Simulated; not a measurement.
# Magnetic state of EuAl2Ga2 from several starts

Does EuAl2Ga2 prefer parallel or opposed moments?

Program: an electronic-structure code. Level of theory: PBE with U = 6 eV on Eu f; plane-wave spin-polarised DFT, collinear, PAW, self-consistent single point; PAW set soft_1. Results are calculated unless marked as measured.

Report form: the programs' logs are mostly left out.

### 1. The structure

It takes space group I4/mmm (No. 139, tetragonal). Conventional cell: a = 4.272 Å, b = 4.272 Å, c = 10.961 Å, α = 90.00°, β = 90.00°, γ = 90.00°. Nearest to Eu lie 8 Ga at 3.27 Å and 8 Al at 3.47 Å. Nearest to Al lie 4 Ga at 2.60 Å and 4 Al at 3.02 Å and 4 Eu at 3.47 Å. Nearest to Ga lie 1 Ga at 2.50 Å and 4 Al at 2.60 Å and 4 Eu at 3.27 Å. Farther neighbours are not listed.

### 2. Run 1 (ferro +)

The density is converged from the given moments; the state reached depends on that start.

All moments start parallel, the simplest order.

File input.yaml:

```yaml
crystal:
  lattice:
    - [-2.1361520742, 2.1361520742, 5.4806055178]
    - [2.1361520742, -2.1361520742, 5.4806055178]
    - [2.1361520742, 2.1361520742, -5.4806055178]
  atoms:
    - { symbol: Eu, position: [0.0, 0.0, 0.0], spin: 7.0 }
    - { symbol: Al, position: [0.75, 0.25, 0.5] }
    - { symbol: Al, position: [0.25, 0.75, 0.5] }
    - { symbol: Ga, position: [0.61412168, 0.61412168, 0.0] }
    - { symbol: Ga, position: [0.38587832, 0.38587832, 0.0] }
magnetization:
  spin_polarized: true
kpoints:
  mp_grid: { grid: [10, 10, 10] }
hamiltonian:
  xc: pbe
  hubbard:
    sites: [{ species: Eu, l: f, u_eff: 6.0 }]
    projectors: ortho-atomic
  pseudopotentials: { kind: paw, paw: { folder: soft_1 } }
scf:
  occupations: { method: fermi_dirac, width: 0.05 }
  lower_state_search: "off"
checkpoint:
  write: ground.run
  compress: false
  write_wavefunctions: false
  write_every: 100000
```

The run is started by

```sh
dft run input.yaml --threads 4 --pin off --max-ram 8192MiB --backend cpu --events-out ev --progress --plain --runs-dir out
```

It took 22 s on 4 threads of Intel Xeon Platinum 8259CL at 2.50GHz (Skylake/Cascade Lake), shared host; peak memory 0.9 GiB.

Site moment by atom:

```csv
atom,site moment (μB)
Eu1,6.93
Al2,-0.01
Al3,-0.01
Ga4,-0.01
Ga5,-0.01
```

The run ends ferromagnetic, with moments up to 6.93 μB.

### 3. Run 2 (antiferro q=(0,0,1/2) +−)

Wavevectors q are in fractions of the reciprocal vectors of the first cell as typed.

Opposed moments come next; the k mesh has the same density, so that energies compare.

The cell is doubled to 10 atoms to hold this order.

input.yaml, the sections that differ from step 2:

```yaml
crystal:
  lattice:
    - [-2.1361520742, 2.1361520742, 5.4806055178]
    - [2.1361520742, -2.1361520742, 5.4806055178]
    - [4.2723041484, 4.2723041484, -10.9612110356]
  atoms:
    - { symbol: Eu, position: [0.0, 0.0, 0.0], spin: 7.0 }
    - { symbol: Eu, position: [0.0, 0.0, 0.5], spin: -7.0 }
    - { symbol: Al, position: [0.75, 0.25, 0.25] }
    - { symbol: Al, position: [0.75, 0.25, 0.75] }
    - { symbol: Al, position: [0.25, 0.75, 0.25] }
    - { symbol: Al, position: [0.25, 0.75, 0.75] }
    - { symbol: Ga, position: [0.61412168, 0.61412168, 0.0] }
    - { symbol: Ga, position: [0.61412168, 0.61412168, 0.5] }
    - { symbol: Ga, position: [0.38587832, 0.38587832, 0.0] }
    - { symbol: Ga, position: [0.38587832, 0.38587832, 0.5] }
kpoints:
  mp_grid: { grid: [10, 10, 5] }
# magnetization, hamiltonian, scf, checkpoint: as in step 2
```

It took 40 s on 4 threads; peak memory 2.3 GiB.

Site moment by atom:

```csv
atom,site moment (μB)
Eu1,6.92
Eu2,-6.92
Al3,0.00
Al4,0.00
Al5,0.00
Al6,0.00
Ga7,0.00
Ga8,0.00
Ga9,0.00
Ga10,0.00
```

The run ends antiferromagnetic, with moments up to 6.92 μB, 0.663 meV an atom above the first run in free energy.

### 4. Order 3, typed as antiferro q=(1/2,1/2,1/2) +−

This order needs a doubled cell of 10 atoms.

This run holds the same structure in another cell (a 6.258 → 12.516 Å, b 6.258 → 10.961 Å, c 12.516 → 4.272 Å, α 140.1 → 90.0°, β 140.1 → 70.0°, γ 57.7 → 28.9°).

input.yaml, the sections that differ from step 3:

```yaml
crystal:
  lattice:
    - [-4.2723041484, 4.2723041484, 10.9612110356]
    - [0.0, 0.0, 10.9612110356]
    - [0.0, 4.2723041484, 0.0]
  atoms:
    - { symbol: Eu, position: [0.0, 0.0, 0.0], spin: 7.0 }
    - { symbol: Eu, position: [0.5, 0.0, 0.0], spin: -7.0 }
    - { symbol: Al, position: [0.0, 0.25, 0.5] }
    - { symbol: Al, position: [0.5, 0.25, 0.5] }
    - { symbol: Al, position: [0.5, 0.75, 0.5] }
    - { symbol: Al, position: [0.0, 0.75, 0.5] }
    - { symbol: Ga, position: [0.0, 0.61412168, 0.0] }
    - { symbol: Ga, position: [0.5, 0.61412168, 0.0] }
    - { symbol: Ga, position: [0.0, 0.38587832, 0.0] }
    - { symbol: Ga, position: [0.5, 0.38587832, 0.0] }
kpoints:
  mp_grid: { grid: [5, 10, 10] }
# magnetization, hamiltonian, scf, checkpoint: as in step 3
```

Wall time 35 s (4 threads); peak memory 1.8 GiB.

Site moment by atom:

```csv
atom,site moment (μB)
Eu1,6.93
Eu2,-6.93
Al3,0.00
Al4,0.00
Al5,0.00
Al6,0.00
Ga7,0.01
Ga8,-0.01
Ga9,0.01
Ga10,-0.01
```

The run ends antiferromagnetic, with moments up to 6.93 μB, 0.0940 meV an atom above the first run in free energy.

### 5. Run 4 (antiferro q=(0,1/2,0) +−)

This order needs a doubled cell of 10 atoms.

This run holds the same structure in another cell (a 12.516 → 6.258 Å, b 10.961 → 12.516 Å, c 4.272 → 6.258 Å, α 90.0 → 140.1°, β 70.0 → 140.1°, γ 28.9 → 57.7°).

input.yaml, the sections that differ from step 4:

```yaml
crystal:
  lattice:
    - [-2.1361520742, 2.1361520742, 5.4806055178]
    - [4.2723041484, -4.2723041484, 10.9612110356]
    - [2.1361520742, 2.1361520742, -5.4806055178]
  atoms:
    - { symbol: Eu, position: [0.0, 0.0, 0.0], spin: 7.0 }
    - { symbol: Eu, position: [0.0, 0.5, 0.0], spin: -7.0 }
    - { symbol: Al, position: [0.75, 0.125, 0.5] }
    - { symbol: Al, position: [0.75, 0.625, 0.5] }
    - { symbol: Al, position: [0.25, 0.375, 0.5] }
    - { symbol: Al, position: [0.25, 0.875, 0.5] }
    - { symbol: Ga, position: [0.61412168, 0.30706084, 0.0] }
    - { symbol: Ga, position: [0.61412168, 0.80706084, 0.0] }
    - { symbol: Ga, position: [0.38587832, 0.19293916, 0.0] }
    - { symbol: Ga, position: [0.38587832, 0.69293916, 0.0] }
kpoints:
  mp_grid: { grid: [10, 5, 10] }
# magnetization, hamiltonian, scf, checkpoint: as in step 4
```

Run time: 62 s. Hardware: 4 threads; peak memory 3 GiB; 4.1 min of CPU time.

The run ends antiferromagnetic, with moments up to 6.92 μB, 0.532 meV an atom above the first run in free energy.

### 6. Ranking

Lowest of the starts tried; no proof of the ground state. Ranking, by row:

```csv
typed order,final state,order kept,energy over the lowest (meV an atom),energy (meV a magnetic atom),largest moment (μB),net moment (μB a cell),atoms
ferro +,ferromagnetic,yes,0,0,6.927,7.08,5
"antiferro q=(1/2,1/2,1/2) +-",antiferromagnetic,yes,0.094,0.47,6.927,0,10
"antiferro q=(0,1/2,0) +-",antiferromagnetic,yes,0.532,2.658,6.925,0,10
"antiferro q=(0,0,1/2) +-",antiferromagnetic,yes,0.663,3.317,6.923,0,10
```

### 7. Against a Heisenberg model

Couplings from a run on the lowest state (constrained moments), the nearest shells, then any above a tenth of the largest J:

```csv
pair,distance (Å),mean J (meV),range within the shell (meV)
Eu–Eu,4.27,0.523,0
Eu–Eu,6.04,0.158,0
Eu–Eu,6.26,0.121,0
Eu–Eu,8.54,0.0135,0
Eu–Eu,8.70,0.0338,0
Eu–Eu,9.55,-0.0093,0
Eu–Eu,10.59,-0.135,0
```

With E = −Σ J e·e over ordered pairs, summed pair by pair out to 10.96 Å, the orders cost (meV a magnetic atom):

```csv
typed order,self-consistent,from the couplings
ferro +,0.0,0.0
"antiferro q=(1/2,1/2,1/2) +-",0.5,0.9
"antiferro q=(0,1/2,0) +-",2.7,3.7
"antiferro q=(0,0,1/2) +-",3.3,4.5
```

### 8. Outcome

| Item | Value |
| --- | --- |
| lowest state found | ferromagnetic (typed ferro +) |
| largest site moment in that state | 6.93 μB |
| net moment a cell in that state | 7.08 μB |
| next state | antiferromagnetic, 0.470 meV a magnetic atom higher |

In words: Of the runs that finished, the ferromagnetic state from the start «ferro +» lies lowest, with moments up to 6.93 μB, 0.47 meV a magnetic atom below the next, an antiferromagnetic state. The two lowest states lie so close that the mesh, the functional or spin–orbit coupling could swap them. The moments on Eu change by no more than 1 % between the orders, so they keep their size. A coupling run on the lowest state with moments reads a negative rotation (-0.61 meV a cell at q = (0.08, -0.08, 0.08) of its cell, a point of a coarse mesh), so another order, collinear or not, may lie lower; for orders in the ranking the self-consistent energies outweigh this reading. The couplings rank the orders as the self-consistent runs do; the largest miss is 1.14 meV, on an order at 3.32 meV. These are free energies at a smearing of 0.05 eV; extrapolated to zero width the step to the next state is 0.664 meV a magnetic atom.

**Limits.** Only free energies at a smearing of 0.05 eV are compared; with states at the Fermi level the differences shift at zero width. Only 4 distinct collinear end states were compared; further patterns, canted and longer-period orders are not in the ranking. The cell is a computed entry of a database, at its computed volume; whether it is the phase that this substance takes at low temperature was not checked, so the results belong to this structure alone. The program's own search for lower states was off in the run that this rests on. The 4f shell is half filled, so it carries no orbital moment to first order.

[Logs and program files are shortened in this print: banners, set-up blocks, solver, clock and traceback lines can be left out without a mark of their own.]

[Logs are printed without paths, hosts, clocks, repeated set-up lines and the standing remarks that a program may print on its own settings, such as how far it seeks lower states.]

[Hosts, paths, dates, database ids (printed as entryN), source tags and the programs' standing remarks are cut or masked in the printed files.]

[Where a cell is said to come from a database of computed structures, the database is the Materials Project.]
